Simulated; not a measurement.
## Screening in GeAs (P-1)

Aim: the electronic dielectric constant of GeAs (P-1) by perturbation theory and the RPA step of G0W0.

Calculated with an electronic-structure code; linear response on LDA, plane waves, PAW.

In doubt: the program warns that the response may not be converged on this k-mesh (step 2), which bears on dielectric and field responses.

## Step 1: Starting point

The cell holds 12 atoms: 6 Ge and 6 As. Its edges and angles: a = 3.810 Å, b = 7.669 Å, c = 9.322 Å, α = 81.7°, β = 90.0°, γ = 75.6°.

The structure was relaxed with LDA. The runs that relaxed it are not among those shown. The default PAW set here is soft_2. Its files were made with PBE.

## Step 2: Response to a homogeneous field

The response to a uniform field gives ε∞, a yardstick for the screening that GW builds on its mesh.

This step: dielectric response by perturbation theory, LDA, plane waves, PAW.

input.yaml

```yaml
crystal:
  lattice:
    - [3.809960537, 0.001389526, -0.0012181437]
    - [1.9021475307, 7.4185883367, -0.3943153868]
    - [0.0023216536, 1.8711395419, 9.1323759766]
  atoms:
    - { symbol: Ge, position: [0.2510184794, 0.4978583377, 0.2149353356] }
    - { symbol: Ge, position: [0.7489815206, 0.5021416623, 0.7850646644] }
    - { symbol: Ge, position: [0.3758913918, 0.2482705518, 0.0734264158] }
    - { symbol: Ge, position: [0.6241086082, 0.7517294482, 0.9265735842] }
    - { symbol: Ge, position: [0.9307196347, 0.1385984007, 0.4108530784] }
    - { symbol: Ge, position: [0.0692803653, 0.8614015993, 0.5891469216] }
    - { symbol: As, position: [0.6460427981, 0.7077281778, 0.191331586] }
    - { symbol: As, position: [0.3539572019, 0.2922718222, 0.808668414] }
    - { symbol: As, position: [0.972992444, 0.0541104297, 0.1624129269] }
    - { symbol: As, position: [0.027007556, 0.9458895703, 0.8375870731] }
    - { symbol: As, position: [0.3346671312, 0.3307145391, 0.460748272] }
    - { symbol: As, position: [0.6653328688, 0.6692854609, 0.539251728] }
kpoints:
  mp_grid: { grid: [6, 6, 2] }
hamiltonian:
  xc: lda
scf:
  occupations: { method: fixed }
dielectric: {}
```

Command:

```sh
dft run input.yaml --threads 3 --pin off --max-ram 92160MiB --backend cuda --events-out ev --progress --plain --runs-dir out --devices 1 --max-vram 13GiB
```

Numbers of over 12 decimals in the logs are rounded to 6 here.

Log:

```text
GPUs: using 1 of 1 available (devices: 1).
Engine: dft, x86_64-unknown-linux-gnu
Pseudopotentials: kind: paw
Pseudopotential: Ge, paw, valence charge 14, recommended cutoff 420 eV (normal), Ge.paw
Pseudopotential: As, paw, valence charge 15, recommended cutoff 420 eV (normal), As.paw
Functional definition: SPW92
  exchange = slater_x
  correlation = pw_c
device memory: the entry about to start is reckoned to put 5.2 GiB on a device that reports 41.1 GiB free (of which the cap on the GPU budget leaves the run 13.0 GiB)
GPU FFT provider: cuFFT
GPU libraries: cuBLAS 13.8.2, cuFFT 12.4.0, cuSOLVER 12.3.4
Crystal: 12 atoms, lattice volume = 260.905 Å³
Basis set: ecut = 420 eV, 5125 PW (Γ), exchange–correlation on 54×108×128 points (8 copies of the dense FFT grid, shifted against one another)
Bands: 105, of which v1, the nominal top of the filled ones, is band 87 counted from 1 (86 counted from 0)
Symmetry: 2 space group operations
k-points: 40 of 72 (irreducible under 1 space group operation, time reversal used)
Non-local potential: Ge, projectors of the file, l = 0: 2, l = 1: 2, l = 2: 3, l = 3: 1
Non-local potential: As, projectors of the file, l = 0: 2, l = 1: 2, l = 2: 3, l = 3: 1
PAW form: soft (Blöchl's): semilocal exchange-correlation on the pseudo side does not see the compensation charge
PAW frozen core: Ge, regenerated for the run's functional, and the local potential with it (the file was generated under x = pbe(κ = 0.804, μ = 0.219515), c = pbe(β = 0.066725))
PAW frozen core: As, regenerated for the run's functional, and the local potential with it (the file was generated under x = pbe(κ = 0.804, μ = 0.219515), c = pbe(β = 0.066725))
PAW one-centre angular grid: Ge, 590 points (default); XC on 64 Gauss nodes
PAW one-centre angular grid: As, 590 points (default); XC on 64 Gauss nodes
Initial density: superposition of atomic densities (neutral atoms: chi_scale 0, normalization atom), corrected by the library's trained network
Initial wavefunctions: pseudopotential atomic-orbital guess
GPU buffer pool allocated for 93312 grid points (all kernels)
GPU transforms: local potential and band sums: pruned to the plane-wave sphere, on 25×54×64
Functional: x = slater, c = lda
SCF iter   1: F=—  HF=-53936.582797 eV  |F-HF|=—  |Δ(HF+E_count)|=         —  Δρ=5.00e-3  dr2=3.74e-2  ethr=1.77e-3  ⟨swp⟩=5.0  Hψ=12597  notcnv=0  defer=630
preconditioner: auto → Resta (q_TF=auto, 2.550 Å⁻¹)  ε∞=4.3  [insulator: Δε(μ)=0.171 eV  Ē_g=9.309 eV  n_scr=68 (ndim 8)  ℏωp=16.9 eV  f_vac=0.034  ε∞_Penn≈4.3]
SCF iter   2: F=—  HF=-53936.566160 eV  |F-HF|=—  |Δ(HF+E_count)|=   1.66e-2  Δρ=2.82e-3  dr2=1.15e-2  ethr=2.15e-5  ⟨swp⟩=2.0  Hψ=4920  notcnv=0  defer=640
SCF iter   3: F=—  HF=-53936.562865 eV  |F-HF|=—  |Δ(HF+E_count)|=   3.30e-3  Δρ=4.19e-4  dr2=6.33e-4  ethr=6.62e-6  ⟨swp⟩=2.0  Hψ=6087  notcnv=0  defer=640
SCF iter   4: F=—  HF=-53936.562734 eV  |F-HF|=—  |Δ(HF+E_count)|=   1.31e-4  Δρ=1.34e-4  dr2=6.95e-5  ethr=3.64e-7  ⟨swp⟩=2.0  Hψ=7265  notcnv=0  defer=640
SCF iter   5: F=—  HF=-53936.562308 eV  |F-HF|=—  |Δ(HF+E_count)|=   4.25e-4  Δρ=4.83e-5  dr2=7.52e-6  ethr=3.99e-8  ⟨swp⟩=2.0  Hψ=6783  notcnv=0  defer=473
SCF iter   6: F=—  HF=-53936.562798 eV  |F-HF|=—  |Δ(HF+E_count)|=   4.90e-4  Δρ=1.31e-5  dr2=8.75e-7  ethr=4.32e-9  ⟨swp⟩=2.0  Hψ=7197  notcnv=0  defer=473
SCF iter   7: F=—  HF=-53936.562798 eV  |F-HF|=—  |Δ(HF+E_count)|=   1.87e-7  Δρ=5.08e-6  dr2=9.06e-8  ethr=5.03e-10  ⟨swp⟩=2.0  Hψ=6807  notcnv=0  defer=473
SCF iter   8: F=—  HF=-53936.562798 eV  |F-HF|=—  |Δ(HF+E_count)|=   1.19e-8  Δρ=1.41e-6  dr2=1.12e-8  ethr=5.20e-11  ⟨swp⟩=2.0  Hψ=6807  notcnv=0  defer=473
SCF iter   9: F=—  HF=-53936.562798 eV  |F-HF|=—  |Δ(HF+E_count)|=   3.74e-9  Δρ=4.49e-7  dr2=5.26e-10  ethr=6.41e-12  ⟨swp⟩=2.0  Hψ=6807  notcnv=0  defer=473
SCF iter  10: F=—  HF=-53936.562798 eV  |F-HF|=—  |Δ(HF+E_count)|=  2.26e-10  Δρ=1.53e-7  dr2=7.63e-11  ethr=1.00e-12  ⟨swp⟩=9.2  Hψ=18027  notcnv=0
SCF iter  11: F=-53936.562798 eV  HF=-53936.562798 eV  |F-HF|=1.46e-11  |Δ(HF+E_count)|=  7.28e-12  Δρ=7.87e-8  dr2=1.44e-11  ethr=1.00e-12  ⟨swp⟩=3.0  Hψ=9479  notcnv=0
SCF 1 converged in 11 iterations: F = -53936.562798 eV  dr2 = 1.44e-11
  greatest PAW one-centre occupation: 0.999 electrons in one spin orbital (limit 2), on the As atom at site 7 (counted from 0), in its partial waves of l = 2
the response reads at least the filled bands of the reference SCF and the lowest empty band at each k-point, and that SCF's band table does not vouch for those bands. The notice of the band table in this run's record says why
device memory: the entry about to start is reckoned to put 1.4 GiB on a device that reports 39.8 GiB free (of which the cap on the GPU budget leaves the run 12.7 GiB)
NSCF: frozen V_eff on 1 k-points
device memory: the entry about to start is reckoned to put 1.4 GiB on a device that reports 39.8 GiB free (of which the cap on the GPU budget leaves the run 12.7 GiB)
NSCF: frozen V_eff on 1 k-points
device memory: the entry about to start is reckoned to put 1.4 GiB on a device that reports 39.7 GiB free (of which the cap on the GPU budget leaves the run 12.7 GiB)
NSCF: frozen V_eff on 1 k-points
device memory: the entry about to start is reckoned to put 0.1 GiB (of the 0.5 GiB reckoned in all, the device holds 0.4 GiB already) on a device that reports 39.8 GiB free (of which the cap on the GPU budget leaves the run 12.7 GiB)
device memory: the entry about to start is reckoned to put 5.0 GiB (of the 5.4 GiB reckoned in all, the device holds 0.4 GiB already) on a device that reports 39.8 GiB free (of which the cap on the GPU budget leaves the run 12.7 GiB)
DFPT response loops at Γ: preconditioner auto → Resta (q_TF=auto, 2.550 Å⁻¹)  ε∞=19.3 (no band partly filled); β = 1.00, the filter's whole step (`scf.mixing.beta` (0.50) is not read by the response loops at its default; to damp them type it under 1.00, their step now; it binds the ground state too); Broyden in place of MSR1
── the response to a field inside a basis, on 14×8×6 k-points: an SCF that follows is theirs, and a resumed run solves both again ──
device memory: the entry about to start is reckoned to put 4.6 GiB on a device that reports 47.0 GiB free (of which the cap on the GPU budget leaves the run 12.6 GiB)
GPU FFT provider: cuFFT
GPU libraries: cuBLAS 13.8.2, cuFFT 12.4.0, cuSOLVER 12.3.4
Bands: 88, of which v1, the nominal top of the filled ones, is band 87 counted from 1 (86 counted from 0)
k-points: 336 of 672
Initial density: handed on by an earlier stage of this run
Initial wavefunctions: pseudopotential atomic-orbital guess (no wavefunctions were taken with the density)
GPU buffer pool allocated for 93312 grid points (all kernels)
GPU transforms: band sums: pruned to the plane-wave sphere, on 25×54×64
Eigensolver: Dense (336 Hₖ)
SCF iter   1: F=—  HF=-53936.449884 eV  |F-HF|=—  |Δ(HF+E_count)|=         —  Δρ=6.61e-4  dr2=1.29e-3  ethr=1.00e-1
preconditioner: auto → Resta (q_TF=auto, 2.550 Å⁻¹)  ε∞=6.9  [insulator: Δε(μ)=0.387 eV  Ē_g=6.969 eV  n_scr=68 (ndim 8)  ℏωp=16.9 eV  f_vac=0.032  ε∞_Penn≈6.9]
SCF iter   2: F=—  HF=-53936.449590 eV  |F-HF|=—  |Δ(HF+E_count)|=   2.94e-4  Δρ=3.98e-4  dr2=4.11e-4  ethr=7.41e-7
SCF iter   3: F=—  HF=-53936.449529 eV  |F-HF|=—  |Δ(HF+E_count)|=   6.08e-5  Δρ=1.19e-4  dr2=4.80e-5  ethr=2.36e-7
SCF iter   4: F=—  HF=-53936.449518 eV  |F-HF|=—  |Δ(HF+E_count)|=   1.08e-5  Δρ=3.04e-5  dr2=4.40e-6  ethr=2.76e-8
SCF iter   5: F=—  HF=-53936.449518 eV  |F-HF|=—  |Δ(HF+E_count)|=   4.04e-7  Δρ=9.65e-6  dr2=4.13e-7  ethr=2.53e-9
SCF iter   6: F=-53936.449517 eV  HF=-53936.449518 eV  |F-HF|=6.95e-8  |Δ(HF+E_count)|=   6.55e-8  Δρ=3.63e-6  dr2=6.38e-8  ethr=2.37e-10
SCF 1 converged in 6 iterations: F = -53936.449517 eV  dr2 = 6.38e-8
device memory: the entry about to start is reckoned to put 0.1 GiB (of the 4.0 GiB reckoned in all, the device holds 3.9 GiB already) on a device that reports 40.1 GiB free (of which the cap on the GPU budget leaves the run 8.9 GiB)
DFPT response loops at Γ: preconditioner auto → Resta (q_TF=auto, 2.550 Å⁻¹)  ε∞=12.5 (no band partly filled); β = 1.00, the filter's whole step (`scf.mixing.beta` (0.50) is not read by the response loops at its default; to damp them type it under 1.00, their step now; it binds the ground state too); Broyden in place of MSR1
WARN: field response: inside a basis, on 14×8×6 points, no mesh in reach settles it: take ε∞, Z* and everything formed from them with what they may err, as stated (eps_inf_uncertainty, zstar_uncertainty_e), and compare with field_mesh: kpoints on a denser kpoints.mp_grid
SCF converged after 11 iterations
Free energy (F): -53936.562798 eV
Harris-Foulkes:  -53936.562798 eV  (|F-HF|=1.46e-11)
Internal energy: -53936.562798 eV  (E = F + TS)
E sigma→0 (E₀):  -53936.562798 eV
Fermi energy:    9.357903 eV
--- Per-component energies (eV) ---
  E_band       = -2341.349138
  E_kinetic    = 1295.094727
  E_local      = -25043.251934  (includes V_loc(G=0)·N_el)
  E_nonlocal   = -1463.716028
  E_hartree    = 12137.837464
  E_xc         = -928.060438
  E_vxc        = -871.910193  (∫ρ·V_xc dr)
  E_paw        = -22165.830851  (= ΣΔE_a)
  E_vpaw       = -533.242130  (= ΣTr[D̂ρ^β])
  E_aug_tail   = 0.001700  (compensation charges beyond the density's cutoff)
  E_ewald      = -17792.538776
  E_core_change = 23.901338  (= ΣΔE_core)
  E_smearing   = -0.000000  (= −TS)
  E_closure    = -0.000000  (closes the sum)
  Σ components = -53936.562798   (vs F -53936.562798, Δ=0.00e0)
--- Band table (eV; the first three rows and the last of 40) ---
  k-point 0: bands = [... 83 lower, 7.6632, 7.8017, 8.0261, 8.3554, 10.1336, 10.6766, 11.1414, 11.5120, ... 14 higher]
  k-point 1: bands = [... 83 lower, 7.9714, 8.0604, 8.3131, 8.4069, 10.1100, 10.2798, 10.3690, 10.9071, ... 14 higher]
  k-point 2: bands = [... 83 lower, 7.7748, 8.1746, 8.1857, 8.5755, 10.0851, 10.5379, 10.7133, 11.3672, ... 14 higher]
  k-point 39: bands = [... 83 lower, 7.1732, 7.7633, 8.3141, 8.3367, 9.7672, 10.0763, 10.1115, 11.0892, ... 14 higher]
--- Dielectric response (ions clamped): 3 representative field directions + reference, inside a basis on a mesh of 672 k-points (Σ response iterations 21) ---
  ε∞ (high-frequency dielectric tensor):
       24.339374    -0.419512     0.062152
       -0.419512    26.731638    -0.776025
        0.062152    -0.776025    22.852489
  Born effective charges Z* (e; rows j = field, columns β = displacement):
    site 0:
         1.38827   -0.00701    0.00006
        -0.00857    1.19941   -0.35337
        -0.00203   -0.27500    1.04339
    site 1:
         1.38827   -0.00701    0.00006
        -0.00857    1.19941   -0.35337
        -0.00203   -0.27500    1.04339
    site 2:
         1.56832    0.00376   -0.00645
        -0.01109    0.75931    0.00851
         0.00542   -0.01825    1.02130
    site 3:
         1.56832    0.00376   -0.00645
        -0.01109    0.75931    0.00851
         0.00542   -0.01825    1.02130
    site 4:
         1.16759   -0.00392    0.02212
        -0.00457    0.92425   -0.62569
         0.00299   -0.58468    1.20756
    site 5:
         1.16759   -0.00392    0.02212
        -0.00457    0.92425   -0.62569
         0.00299   -0.58468    1.20756
    site 6:
        -1.02607    0.00760    0.00235
         0.00588   -0.82620    0.37553
         0.00541    0.18437   -0.47464
    site 7:
        -1.02607    0.00760    0.00235
         0.00588   -0.82620    0.37553
         0.00541    0.18437   -0.47464
    site 8:
        -1.86913    0.00155   -0.02527
         0.01972   -0.79664    0.42972
        -0.00812   -0.02542   -1.21789
    site 9:
        -1.86913    0.00155   -0.02527
         0.01972   -0.79664    0.42972
        -0.00812   -0.02542   -1.21789
    site 10:
        -1.22897   -0.00199    0.00719
        -0.00138   -1.26013    0.16529
        -0.00368    0.71898   -1.57971
    site 11:
        -1.22897   -0.00199    0.00719
        -0.00138   -1.26013    0.16529
        -0.00368    0.71898   -1.57971
  Z* charge neutrality: 8.911e-2 e pre-enforcement
  solved inside a basis spanned on kpoints, on 14×8×6 k-points, which do not settle them: ε∞ is read to err by 2.4e1, Z* by 1.7e0 e (field_mesh: kpoints solves on kpoints); Z* is corrected for what the basis lacks
```

Run time: 5.4 min. Hardware: 1 × NVIDIA H100 80GB HBM3 (shared by 6 runs) with 3 threads of AMD EPYC 7R13 (Zen 3), shared host; peak memory 31 GiB.

Numbers from this step:

- stated error of ε∞: 24

One over ε∞ averages 0.04, well under the quarter of exact exchange in PBE0, which by this rule of thumb may open the gap too far.

High-frequency dielectric tensor:

```
24.34 -0.42  0.06
-0.42 26.73 -0.78
 0.06 -0.78 22.85
```

Born effective charge (e), principal values of the symmetric part by kind of site:

```
atom  atoms with these values    low  middle   high   mean
 Ge1                        2   0.80    1.39   1.45   1.21
 Ge3                        2   0.76    1.02   1.57   1.12
 Ge5                        2   0.44    1.17   1.69   1.10
 As7                        2  -1.03   -0.98  -0.32  -0.78
 As9                        2  -1.87   -1.30  -0.72  -1.29
As11                        2  -1.89   -1.23  -0.95  -1.36
```

In full for Ge5:

```
 1.17  0.00  0.02
 0.00  0.92 -0.63
 0.00 -0.58  1.21
```

## Step 3: RPA screening from the G0W0 run

G0W0 replaces the xc potential by the self-energy, built once from these orbitals. Only a window of levels is corrected, while the sums run over the empty bands that the input names.

This step: G0W0 on LDA, plane waves, PAW.

Edit input.yaml of step 2 so:

```diff
@@ -19,3 +19,3 @@
 kpoints:
-  mp_grid: { grid: [6, 6, 2] }
+  mp_grid: { grid: [4, 4, 2] }
 hamiltonian:
@@ -24,2 +24,7 @@
   occupations: { method: fixed }
-dielectric: {}
+gw:
+  n_empty_bands: 878
+  ecut_chi: 130.0
+  qp_bands: [v4, c4]
+  qp_kpoints: band_edges
+  screening: { model: contour_deformation }
```

Log:

```text
GPUs: using 1 of 1 available (devices: 1).
[...]
GPU FFT provider: cuFFT
GPU libraries: cuBLAS 13.8.2, cuFFT 12.4.0, cuSOLVER 12.3.4
Crystal: 12 atoms, lattice volume = 260.905 Å³
Basis set: ecut = 420 eV, 5125 PW (Γ)
Bands: 105, of which v1, the nominal top of the filled ones, is band 87 counted from 1 (86 counted from 0)
[... 1 set-up line as in the run before ...]
[...]
k-points: 20 of 32
[...]
19    87      8.3371   -15.3486     0.9078   -14.2845  0.7153     8.1691     8.1809  root
    19    88      9.7695    -9.8092    -3.6314   -13.6730  0.7358    10.0241    10.0018  root ?
    19    89     10.0793   -10.4169    -3.6785   -14.3488  0.7279    10.3537    10.3327  root ?
    19    90     10.1101    -9.6244    -3.6882   -13.5158  0.7309    10.3300    10.3133  root ?
    19    91     11.0919    -8.2135    -4.0902   -12.4516  0.7280    11.2483    11.2397  root
[key lines of the parts left out:]
SCF converged after 7 iterations
Free energy (F): -53936.500662 eV
Fermi energy:    9.355550 eV
```

Elapsed: 3.7 min, on 1 × NVIDIA H100 80GB HBM3 (shared by 6 runs) with 3 threads; peak memory 5.7 GiB.

Numbers from this step:

| Item | Value |
| --- | --- |
| bands summed | 965 |
| RPA ε∞ on this mesh (eigenvalues) | 24.26, 24.71, 231.3 |
| plane waves in the screening matrix | 889 |
| G0W0 gap on the mesh | 0.5025 eV |
| k of the valence top | 0, -0.5, -0.5 |
| k of the conduction bottom | 0, -0.5, -0.5 |
| starting gap on the mesh | 0.1653 eV |
| least direct G0W0 gap on the computed points | 0.5025 eV |

The gap on the mesh goes from 0.17 eV to 0.50 eV, a correction of +0.34 eV. Between the two edge states, bare exchange in place of the xc potential would open the gap by 3.27 eV, and correlation takes back 2.93 eV.

Mean over the mesh in bins of 0.25 1/Å. Static inverse dielectric function, diagonal against length of q+G:

```
length of q+G (Å⁻¹)  static inverse dielectric function, diagonal
               0.31                                        0.0809
               0.52                                         0.129
               0.77                                         0.205
               1.01                                         0.282
               1.27                                         0.368
               1.50                                         0.444
               1.76                                         0.520
               2.01                                         0.589
               2.25                                         0.647
               2.50                                         0.700
               2.75                                         0.743
               3.00                                         0.781
               3.25                                         0.815
               3.50                                         0.846
               3.76                                         0.876
               4.00                                         0.900
               4.25                                         0.920
               4.50                                         0.936
               4.75                                         0.949
               5.00                                         0.959
               5.25                                         0.967
               5.50                                         0.974
               5.74                                         0.979
```

## Step 4: The values together

Times are wall times on 1 × NVIDIA H100 80GB HBM3 (shared by 6 runs) with 3 threads of AMD EPYC 7R13 (Zen 3), shared host, good to a factor of about two.

```
                                          method                            mesh  ε∞, low  middle    high   mean     time
perturbation theory (local fields and xc kernel)  6×6×2 (response on 672 points)    22.70   24.27   26.95  24.64  5.4 min
           RPA with local fields, on the GW mesh                           4×4×2    24.26   24.71  231.31  93.43  3.7 min
```

## Step 5: Summary of results

| Quantity | Value |
| --- | --- |
| perturbation theory (local fields and xc kernel) | 22.70, 24.27, 26.95 |
| RPA with local fields, on the GW mesh | 24.26, 24.71, 231.31 |

**Reading.** Mean Born effective charge: Ge1 1.21, Ge3 1.12, Ge5 1.10, As7 -0.78, As9 -1.29, As11 -1.36 e. The RPA values on the 4×4×2 mesh average 3.79 times those of perturbation theory (means 93.43 and 24.64, which can hide unlike anisotropies). Without the xc kernel RPA should lie a little lower; it lies higher here. Perturbation theory sums its response on a denser mesh of its own, so the coarser sum of the GW run is the likely cause. LDA usually puts the gap too low, which tends to raise ε∞. Ions are clamped, so the lattice part of the static constant is not in these numbers.

[Paths, hosts, dates, memory and timing lines, banners, echoed tables and standing remarks are left out of the program output.]

[Logs are printed without paths, hosts, clocks, repeated set-up lines and the standing remarks that a program may print on its own settings, such as how far it seeks lower states.]

[Runs of the session that timed out or met a known fault of the program may be left out.]

[Cells called generated may have been cut or substituted from an entry of the Crystallography Open Database or the Materials Project.]

[Hosts, paths, dates, database ids (printed as entryN), source tags and the programs' standing remarks are cut or masked in the printed files.]
